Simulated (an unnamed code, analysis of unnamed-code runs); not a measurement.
**Can an added hole hop between S atoms in SiS2 (Ibam)?**

Question: does an added hole stay on the S atom where it is started in SiS2 (Ibam), and if so, how high is the barrier for a hop to another S site nearby? Model: a cell of 72 host atoms.

Method: plane-wave PAW DFT, PBEsol+U; relaxation of all atoms of a supercell at fixed charge in a uniform background; PAW set soft_1, in the unnamed code.

Report form: the programs' logs are mostly left out.

In doubt: warnings of the run leave room for a lower electronic state (unnamed code), so energies may not be the lowest and differences between runs may mislead.

### 1. The starting structure

The cell holds 72 atoms: 24 Si and 48 S. Cell: a = 12.465 Å, b = 18.698 Å, c = 12.465 Å, α = 122.4°, β = 81.9°, γ = 127.2°. It derives from SiS2 (space group Ibam). Nearest the centre at fractional (0.750, 0.500, 0.500): Si55 at 1.39 Å, Si56 at 1.39 Å, S53 at 1.63 Å, S60 at 1.63 Å, S58 at 3.22 Å, S51 at 3.22 Å, S34 at 3.22 Å, S3 at 3.22 Å.

Hubbard terms: S p 6.0 eV. They were chosen, not fitted, to curb self-interaction in the shells named, the trial site's among them. The two sites are S60 and S53. The cell's shortest repeat is 12.5 Å.

### 2. The cell without the carrier

The neutral cell is relaxed first, from small random displacements, so that bond lengths and moments with the carrier can be set beside those of a relaxed cell without it.

Contents of neutral.relax/input.yaml:

```yaml
crystal:
  lattice:
    - [-6.00569645, 9.41121729, 5.54455318]
    - [9.00854467, -14.11682594, 8.31682977]
    - [6.00569645, 9.41121729, -5.54455318]
  atoms:
    - { symbol: Si, position: [0.375, 0.25, 0.0] }
    - { symbol: Si, position: [0.125, 0.083333, 0.0] }
    - { symbol: S, position: [0.439707, 0.268452, 0.342385] }
    - { symbol: S, position: [0.060293, 0.064881, 0.157615] }
    - { symbol: S, position: [0.310293, 0.101786, 0.462972] }
    - { symbol: S, position: [0.189707, 0.231548, 0.037028] }
    - { symbol: Si, position: [0.375, 0.25, 0.5] }
    - { symbol: Si, position: [0.125, 0.083333, 0.5] }
[... 60 atom lines left out ...]
    - { symbol: S, position: [0.939707, 0.935119, 0.842385] }
    - { symbol: S, position: [0.560293, 0.731548, 0.657615] }
    - { symbol: S, position: [0.810293, 0.768452, 0.962972] }
    - { symbol: S, position: [0.689707, 0.898214, 0.537028] }
basis:
  ecutwfc: 420
  xc_grid: 2
hamiltonian:
  xc: pbesol
  hubbard:
    sites: [{ species: S, l: p, u_eff: 6.0 }]
    projectors: ortho-atomic
  pseudopotentials: { kind: paw, paw: { folder: soft_1 }, xc_functional: pbe }
kpoints:
  mp_grid: { grid: [1, 1, 1] }
scf:
  occupations: { method: fermi_dirac, width: 0.01 }
  max_iter: 120
  lower_state_search: "off"
output:
  forces: true
relax:
  f_tol: 0.02
  max_steps: 70
  random_displacement: { amplitude: 0.04, seed: 9730 }
checkpoint:
  write: "../neutral.relax.run"
  compress: false
  write_wavefunctions: true
  write_every: 100000
```

Command:

```console
$ dft run input.yaml --threads 4 --pin off --max-ram 9420MiB --backend cpu --events-out ev --progress --plain --runs-dir out
```

Wall time 20 s (4 threads of AMD EPYC 9B45 (Zen 5), shared host); peak memory 2.1 GiB; 74 s of CPU time.

The largest displacement from an ideal site is 0.045 Å.

### 3. The hole on the first site

The nearest neighbour or neighbours of the site start displaced and the site's starting moment is changed by the carrier's spin, since a carrier doesn't trap itself in the undistorted lattice.

Contents of A.relax/input.yaml:

```yaml
crystal:
  lattice:
    - [-6.00569645, 9.41121729, 5.54455318]
    - [9.00854467, -14.11682594, 8.31682977]
    - [6.00569645, 9.41121729, -5.54455318]
  atoms:
    - { symbol: Si, position: [0.374838, 0.249908, 0.000214] }
    - { symbol: Si, position: [0.124516, 0.08311, -0.000197] }
    - { symbol: S, position: [0.441989, 0.270591, 0.346218] }
    - { symbol: S, position: [0.0587, 0.062905, 0.154026] }
    - { symbol: S, position: [0.308614, 0.103249, 0.464147] }
    - { symbol: S, position: [0.190706, 0.230217, 0.036374] }
    - { symbol: Si, position: [0.374944, 0.250221, 0.500107] }
    - { symbol: Si, position: [0.124372, 0.083561, 0.499617] }
[... 60 atom lines left out ...]
    - { symbol: S, position: [0.940124, 0.93661, 0.845294] }
    - { symbol: S, position: [0.558665, 0.73032, 0.654284] }
    - { symbol: S, position: [0.808403, 0.769487, 0.963317] }
    - { symbol: S, position: [0.689752, 0.896566, 0.535148] }
total_charge: 1
basis:
  ecutwfc: 420
  xc_grid: 2
hamiltonian:
  xc: pbesol
  hubbard:
    sites: [{ species: S, l: p, u_eff: 6.0 }]
    projectors: ortho-atomic
  pseudopotentials: { kind: paw, paw: { folder: soft_1 }, xc_functional: pbe }
kpoints:
  mp_grid: { grid: [1, 1, 1] }
magnetization:
  spin_polarized: true
  initial_magnetization: 1
  spin_locking: { lock_magnetization: hard }
scf:
  occupations: { method: fermi_dirac, width: 0.01 }
  max_iter: 120
  lower_state_search: "off"
output:
  forces: true
relax:
  f_tol: 0.015
  max_steps: 70
  escape_saddle: false
checkpoint:
  write: "../A.relax.run"
  compress: false
  write_wavefunctions: true
  write_every: 100000
```

It took 2.8 min on 4 threads; peak memory 3.3 GiB.

Step by step:

```csv
step,energy less that of the first step (eV),largest force component (eV/Å)
1,0.0000,1.0782
2,-0.0893,0.2157
3,-0.1030,0.0856
4,-0.1064,0.0397
5,-0.1092,0.0463
6,-0.1128,0.0547
7,-0.1155,0.0323
8,-0.1097,0.0966
9,-0.1163,0.0215
10,-0.1168,0.0228
11,-0.1163,0.0639
12,-0.1171,0.0071
13,-0.1173,0.0157
14,-0.1175,0.0195
15,-0.1176,0.0105
16,-0.1176,0.0105
17,-0.1178,0.0048
```

Relaxation steps 8, 11 were tried and not accepted.

The atoms that moved most (Å):

```csv
atom,dx,dy,dz,length
S60,-0.296,-0.136,-0.014,0.326
S53,-0.283,-0.060,0.012,0.290
Si55,-0.227,-0.060,-0.025,0.236
Si56,-0.228,-0.023,0.023,0.230
S3,-0.138,0.011,-0.107,0.175
S51,-0.132,-0.055,0.086,0.167
S34,-0.083,-0.082,-0.112,0.162
S58,-0.078,-0.031,0.129,0.154
```

The moves above count from the input, in which the site's nearest neighbours were already displaced; the distances below compare with the cell without the carrier.

Distances from S60 without and with the hole:

```
atom  without (Å)  with (Å)
Si55         2.11      2.26
Si56         2.12      2.27
 S53         3.19      3.24
 S58         3.56      3.52
 S34         3.56      3.52
```

The largest changes of the moments are 0.54 μB on S60, 0.01 μB on S34 and 0.01 μB on S58. The largest part sits on the chosen site.

### 4. The hole on the second site

The same start is made on the second site, to get the end of the hop.

Contents of B.relax/input.yaml:

```yaml
crystal:
  lattice:
    - [-6.00569645, 9.41121729, 5.54455318]
    - [9.00854467, -14.11682594, 8.31682977]
    - [6.00569645, 9.41121729, -5.54455318]
  atoms:
    - { symbol: Si, position: [0.374838, 0.249908, 0.000214] }
    - { symbol: Si, position: [0.124516, 0.08311, -0.000197] }
    - { symbol: S, position: [0.441989, 0.270591, 0.346218] }
[... 47 atom lines left out ...]
    - { symbol: S, position: [0.941022, 0.603054, 0.346418] }
[... 1 atom line left out ...]
    - { symbol: S, position: [0.810189, 0.437192, 0.466111], spin: 1.0 }
[... 1 atom line left out ...]
    - { symbol: Si, position: [0.8806, 0.594276, 0.503998] }
    - { symbol: Si, position: [0.612699, 0.415929, 0.503953] }
[... 3 atom lines left out ...]
    - { symbol: S, position: [0.691935, 0.564223, 0.537423] }
[... 11 atom lines left out ...]
    - { symbol: S, position: [0.689752, 0.896566, 0.535148] }
total_charge: 1
basis:
  ecutwfc: 420
  xc_grid: 2
hamiltonian:
  xc: pbesol
  hubbard:
    sites: [{ species: S, l: p, u_eff: 6.0 }]
    projectors: ortho-atomic
  pseudopotentials: { kind: paw, paw: { folder: soft_1 }, xc_functional: pbe }
kpoints:
  mp_grid: { grid: [1, 1, 1] }
magnetization:
  spin_polarized: true
  initial_magnetization: 1
  spin_locking: { lock_magnetization: hard }
scf:
  occupations: { method: fermi_dirac, width: 0.01 }
  max_iter: 120
  lower_state_search: "off"
output:
  forces: true
relax:
  f_tol: 0.015
  max_steps: 70
  escape_saddle: false
checkpoint:
  write: "../B.relax.run"
  compress: false
  write_wavefunctions: true
  write_every: 100000
```

Run time: 1.9 min. Hardware: 4 threads; peak memory 3.3 GiB; 7.3 min of CPU time.

Distances from S53 without and with the hole:

```
atom  without (Å)  with (Å)
Si56         2.11      2.26
Si55         2.12      2.27
 S60         3.19      3.24
 S51         3.56      3.53
  S3         3.56      3.53
```

The largest changes of the moments are 0.54 μB on S53, 0.01 μB on S3 and 0.01 μB on S51. The largest part sits on the chosen site.

### 5. Points on the line between the two structures

All atoms move on the straight line between the two relaxed structures, 8.26 amu^1/2 Å long in mass-weighted terms. Each point starts from the state of the point before, once from either end, so that both localised states can be followed; the midpoint is also started with the carrier shared.

Contents of A.x0500/input.yaml:

```yaml
crystal:
  lattice:
    - [-6.00569645, 9.41121729, 5.54455318]
    - [9.00854467, -14.11682594, 8.31682977]
    - [6.00569645, 9.41121729, -5.54455318]
  atoms:
    - { symbol: Si, position: [0.375665, 0.250516, 0.003215] }
    - { symbol: Si, position: [0.12629, 0.084362, 0.003645] }
[... 31 atom lines left out ...]
    - { symbol: S, position: [0.054891, 0.730562, 0.653406] }
[... 18 atom lines left out ...]
    - { symbol: S, position: [0.810761, 0.436668, 0.464082] }
[... 1 atom line left out ...]
    - { symbol: Si, position: [0.879576, 0.587163, 0.497155] }
    - { symbol: Si, position: [0.617907, 0.411546, 0.498748] }
[... 1 atom line left out ...]
    - { symbol: S, position: [0.561401, 0.399747, 0.655869] }
[... 1 atom line left out ...]
    - { symbol: S, position: [0.686206, 0.561517, 0.53052], spin: 1.0 }
[... 11 atom lines left out ...]
    - { symbol: S, position: [0.692559, 0.899965, 0.538514] }
total_charge: 1
basis:
  ecutwfc: 420
  xc_grid: 2
hamiltonian:
  xc: pbesol
  hubbard:
    sites: [{ species: S, l: p, u_eff: 6.0 }]
    projectors: ortho-atomic
  pseudopotentials: { kind: paw, paw: { folder: soft_1 }, xc_functional: pbe }
kpoints:
  mp_grid: { grid: [1, 1, 1] }
magnetization:
  spin_polarized: true
  initial_magnetization: 1
  spin_locking: { lock_magnetization: hard }
scf:
  occupations: { method: fermi_dirac, width: 0.01 }
  max_iter: 120
  lower_state_search: "off"
output:
  forces: true
  eigenvalues: true
  eigenstates: { localisation: true }
  write_density: true
  write_potential: true
  volumetric_format: npy
checkpoint:
  read: "../A.x0375.run"
  write: "../A.x0500.run"
  compress: false
  write_wavefunctions: true
  write_every: 100000
```

It took 17 s on 4 threads; peak memory 3.3 GiB.

From eigenstates.tsv, first k-point; energies on the run's zero. The participation number counts the atoms that a state is spread over, of 72; bands count from 0.

| spin | band | energy (eV) | occupation | participation | largest share on | share |
| --- | --- | --- | --- | --- | --- | --- |
| down | 185 | -0.093 | 1.00 | 33.5 | S41 | 0.08 |
| down | 186 | -0.067 | 1.00 | 44.1 | S42 | 0.04 |
| down | 187 | -0.015 | 1.00 | 24.0 | S23 | 0.08 |
| down | 188 | -0.011 | 1.00 | 21.7 | S40 | 0.08 |
| down | 189 | 0.011 | 1.00 | 32.5 | S18 | 0.05 |
| down | 190 | 0.103 | 1.00 | 27.0 | S45 | 0.07 |
| down | 191 | 1.874 | 0.00 | 2.1 | S60 | 0.68 |
| down | 192 | 4.275 | 0.00 | 8.0 | S60 | 0.23 |
| down | 193 | 4.793 | 0.00 | 17.4 | Si56 | 0.10 |
| down | 194 | 4.984 | 0.00 | 36.8 | Si55 | 0.06 |
| down | 195 | 5.032 | 0.00 | 47.8 | S12 | 0.05 |
| up | 186 | -0.095 | 1.00 | 33.7 | S41 | 0.08 |
| up | 187 | -0.069 | 1.00 | 43.7 | S42 | 0.04 |
| up | 188 | -0.015 | 1.00 | 24.1 | S23 | 0.08 |
| up | 189 | -0.012 | 1.00 | 21.7 | S40 | 0.08 |
| up | 190 | 0.010 | 1.00 | 32.3 | S18 | 0.05 |
| up | 191 | 0.103 | 1.00 | 27.0 | S45 | 0.07 |
| up | 192 | 4.174 | 0.00 | 7.7 | S60 | 0.23 |
| up | 193 | 4.688 | 0.00 | 12.8 | Si56 | 0.13 |
| up | 194 | 4.942 | 0.00 | 37.1 | Si55 | 0.06 |
| up | 195 | 5.023 | 0.00 | 45.9 | Si7 | 0.05 |
| up | 196 | 5.123 | 0.00 | 43.7 | Si55 | 0.05 |

Under PBEsol+U (6 eV) at the zone centre alone, the highest filled state is spin up, spread over 27 of 72 atoms, and the lowest empty one, 1.77 eV above it, is spin down, spread over 2 of 72 atoms.

The largest moments in the atoms' spheres: S60 0.50, S3 0.01, S34 0.01, S51 0.01, S58 0.01, Si55 -0.01 μB.

Spin density in the ab plane at fractional z = 0.500, through the centre, with atoms of S and Si within 0.45 Å of it.

Values in e/Å³, 13 rows by 16 columns, each cell a mean:
```
 0.00  0.00  0.00  0.00  0.00  0.00  0.00  0.00  0.00  0.00  0.00  0.00  0.00  0.00  0.00  0.00
 0.00  0.00  0.00  0.00  0.00  0.00  0.00  0.00  0.00  0.00  0.00  0.00  0.00  0.00  0.00  0.00
 0.00  0.00  0.00  0.00  0.00  0.00  0.00  0.00  0.00  0.00  0.00  0.00  0.00  0.00  0.00  0.00
 0.00  0.00  0.00  0.00  0.00  0.00  0.00  0.00  0.00  0.00  0.00  0.00  0.00  0.00  0.00  0.00
 0.00  0.00  0.00  0.00  0.00  0.00  0.00  0.00  0.00  0.00  0.00  0.00  0.00  0.00  0.00  0.00
 0.00  0.00  0.00  0.00  0.00  0.00  0.00  0.00  0.00  0.01  0.11  0.11  0.00 -0.01  0.00  0.00
 0.00  0.00  0.00  0.00  0.00  0.00  0.00  0.00  0.00  0.02  0.05  0.01  0.00  0.00  0.00  0.00
 0.00  0.00  0.00  0.00  0.00  0.00  0.00  0.00  0.00  0.00  0.00  0.00  0.00  0.00  0.00  0.00
 0.00  0.00  0.00  0.00  0.00  0.00  0.00  0.00  0.00  0.00  0.00  0.00  0.00  0.00  0.00  0.00
 0.00  0.00  0.00  0.00  0.00  0.00  0.00  0.00  0.00  0.00  0.00  0.00  0.00  0.00  0.00  0.00
 0.00  0.00  0.00  0.00  0.00  0.00  0.00  0.00  0.00  0.00  0.00  0.00  0.00  0.00  0.00  0.00
 0.00  0.00  0.00  0.00  0.00  0.00  0.00  0.00  0.00  0.00  0.00  0.00  0.00  0.00  0.00  0.00
 0.00  0.00  0.00  0.00  0.00  0.00  0.00  0.00  0.00  0.00  0.00  0.00  0.00  0.00  0.00  0.00
```
Columns run along a (12.5 Å), rows up along b (18.7 Å). Atoms in or near the plane, at fractional coordinates: S at (0.31, 0.11), Si at (0.37, 0.25), Si at (0.13, 0.08), S at (0.19, 0.23), S at (0.31, 0.44), Si at (0.37, 0.59), Si at (0.13, 0.42), S at (0.19, 0.56), S at (0.31, 0.77), Si at (0.37, 0.92), Si at (0.12, 0.75), S at (0.19, 0.90), S at (0.81, 0.10), Si at (0.88, 0.25) and more.

Valence density in the ab plane at fractional z = 0.500, through the centre, with atoms of S and Si within 0.45 Å of it. It is the smooth field of the valence electrons, not physical close to the nuclei.

Values in e/Å³, 13 rows by 16 columns, each cell a mean:
```
0.1 0.0 0.1 0.3 0.3 0.2 0.2 0.3 0.1 0.0 0.1 0.3 0.3 0.2 0.2 0.3
0.0 0.3 1.0 1.0 0.6 0.4 0.4 0.1 0.0 0.3 0.9 1.0 0.6 0.5 0.4 0.1
0.1 0.4 0.6 0.5 0.8 1.0 0.5 0.1 0.1 0.4 0.6 0.5 0.8 1.0 0.5 0.1
0.2 0.3 0.2 0.4 0.5 0.3 0.1 0.1 0.2 0.3 0.2 0.4 0.5 0.3 0.1 0.1
0.2 0.1 0.0 0.1 0.1 0.1 0.2 0.3 0.2 0.1 0.0 0.1 0.1 0.1 0.2 0.3
0.0 0.1 0.7 0.9 0.6 0.3 0.3 0.2 0.0 0.2 0.6 0.9 0.7 0.3 0.3 0.2
0.1 0.4 0.9 0.6 0.6 0.9 0.6 0.1 0.1 0.5 0.8 0.5 0.5 0.9 0.6 0.1
0.1 0.3 0.3 0.5 0.8 0.6 0.2 0.0 0.1 0.2 0.3 0.5 0.8 0.6 0.2 0.0
0.3 0.2 0.1 0.1 0.1 0.1 0.1 0.2 0.3 0.2 0.1 0.1 0.1 0.0 0.1 0.2
0.1 0.1 0.3 0.6 0.6 0.3 0.2 0.2 0.1 0.1 0.3 0.6 0.6 0.3 0.2 0.2
0.0 0.4 1.0 0.8 0.5 0.7 0.6 0.1 0.0 0.4 1.0 0.8 0.5 0.7 0.5 0.1
0.1 0.3 0.4 0.6 1.0 0.9 0.4 0.0 0.1 0.3 0.4 0.6 1.0 0.9 0.3 0.0
0.3 0.2 0.2 0.2 0.2 0.1 0.0 0.1 0.3 0.2 0.2 0.2 0.2 0.1 0.0 0.1
```
Columns run along a (12.5 Å), rows up along b (18.7 Å). Atoms in or near the plane, at fractional coordinates: S at (0.31, 0.11), Si at (0.37, 0.25), Si at (0.13, 0.08), S at (0.19, 0.23), S at (0.31, 0.44), Si at (0.37, 0.59), Si at (0.13, 0.42), S at (0.19, 0.56), S at (0.31, 0.77), Si at (0.37, 0.92), Si at (0.12, 0.75), S at (0.19, 0.90), S at (0.81, 0.10), Si at (0.88, 0.25) and more.

Electrostatic potential energy in the ab plane at fractional z = 0.500, through the centre, with atoms of S and Si within 0.45 Å of it. With pseudopotentials it is smooth inside the atoms' cores, unlike the true potential.

Ten even steps from '0' (-38 eV) to '9' (8 eV), each cell a mean:
```
89999999999986446889999999999875457
99999975577424226899999865676333147
99996200364123479999985101562133589
99973125776556899999862247876557899
99876445763103899999875457751016999
98523215620258999997333136411369999
85112368878999999873123588778999999
77678999999999988877678999999999888
88999999999986446889999999999864346
99999986677424226899999754676223137
99997200364123479999973000563023589
99973125777656799999841136777667899
99986546773103799999865457752015899
98633215630248999987322037510269999
86113368878999999872132478778999999
87667999999999988876568999999999988
89999999999986556789999999999975557
99999976577523116899999865677333137
99997200264123378999985100563133589
99974125776556799999862236876567899
99986446773102799999875457752016999
98633215620147999997333136410269999
86113368877899999873023578778999999
87668999999999998876678999999999988
```
Columns run along a (12.5 Å; values clipped at the 3rd and 97th percentile), rows up along b (18.7 Å). Atoms in or near the plane, at fractional coordinates: S at (0.31, 0.11), Si at (0.37, 0.25), Si at (0.13, 0.08), S at (0.19, 0.23), S at (0.31, 0.44), Si at (0.37, 0.59), Si at (0.13, 0.42), S at (0.19, 0.56), S at (0.31, 0.77), Si at (0.37, 0.92), Si at (0.12, 0.75), S at (0.19, 0.90), S at (0.81, 0.10), Si at (0.88, 0.25) and more.

Free energies from the first end:

| started from | fraction | energy (eV) | moment change on S60 (μB) | on S53 (μB) |
| --- | --- | --- | --- | --- |
| first site | 0 | 0.000 | 0.54 | 0.00 |
| first site | 0.125 | 0.019 | 0.53 | 0.00 |
| first site | 0.25 | 0.076 | 0.52 | 0.00 |
| first site | 0.375 | 0.169 | 0.51 | 0.01 |
| first site | 0.5 | 0.297 | 0.50 | 0.01 |
| first site | 0.625 | 0.459 | 0.48 | 0.01 |
| second site | 0.875 | 0.020 | 0.00 | 0.53 |
| second site | 0.75 | 0.078 | 0.00 | 0.52 |
| second site | 0.625 | 0.172 | 0.01 | 0.51 |
| second site | 0.5 | 0.300 | 0.01 | 0.50 |
| second site | 0.375 | 0.463 | 0.01 | 0.48 |
| shared | 0.5 | 0.686 | 0.30 | 0.30 |
| second site | 1 | 0.000 | 0.00 | 0.54 |

### 6. Results

| Property | Result |
| --- | --- |
| barrier forward | 0.30 eV |
| barrier backward | 0.30 eV |
| distance of the two sites without the carrier | 3.19 Å |
| carrier at the midpoint | on one site |

**Reading.** On this line the hole must cross 0.30 eV to hop 3.19 Å; both ends have the same energy within 0.005 eV. At the midpoint the lowest state found keeps the carrier on one site, so the two localised curves cross in a cusp. This suggests weak coupling and a hop slower than the barrier alone implies, though U itself penalises the shared state. With an assumed attempt frequency of 1e13 per second the rate at 300 K would be 1e+08 per second for this barrier, if every crossing succeeded. A straight line need not be the lowest path, so the true barrier at this U can be lower, or higher if the ends can still break their symmetry. No run compares the localised hole with one spread in the band, so its binding is unknown and the barrier may exceed it. The program's search for lower electronic states was switched off in all runs, so that each state is followed; none is shown to be the lowest at its structure. No image-charge correction is applied; it nearly cancels along the line while the charge stays localised. What this leaves open: sampling at the zone centre alone can move energies of charged and open-shell states by tenths of an eV or more in cells of this size; gap and trapping depend on the U chosen (S p 6.0 eV).

[Logs are printed without paths, hosts, clocks, repeated set-up lines and the standing remarks that a program may print on its own settings, such as how far it seeks lower states.]

[Hosts, paths, dates, database ids (printed as entryN), source tags and the programs' standing remarks are cut or masked in the printed files.]
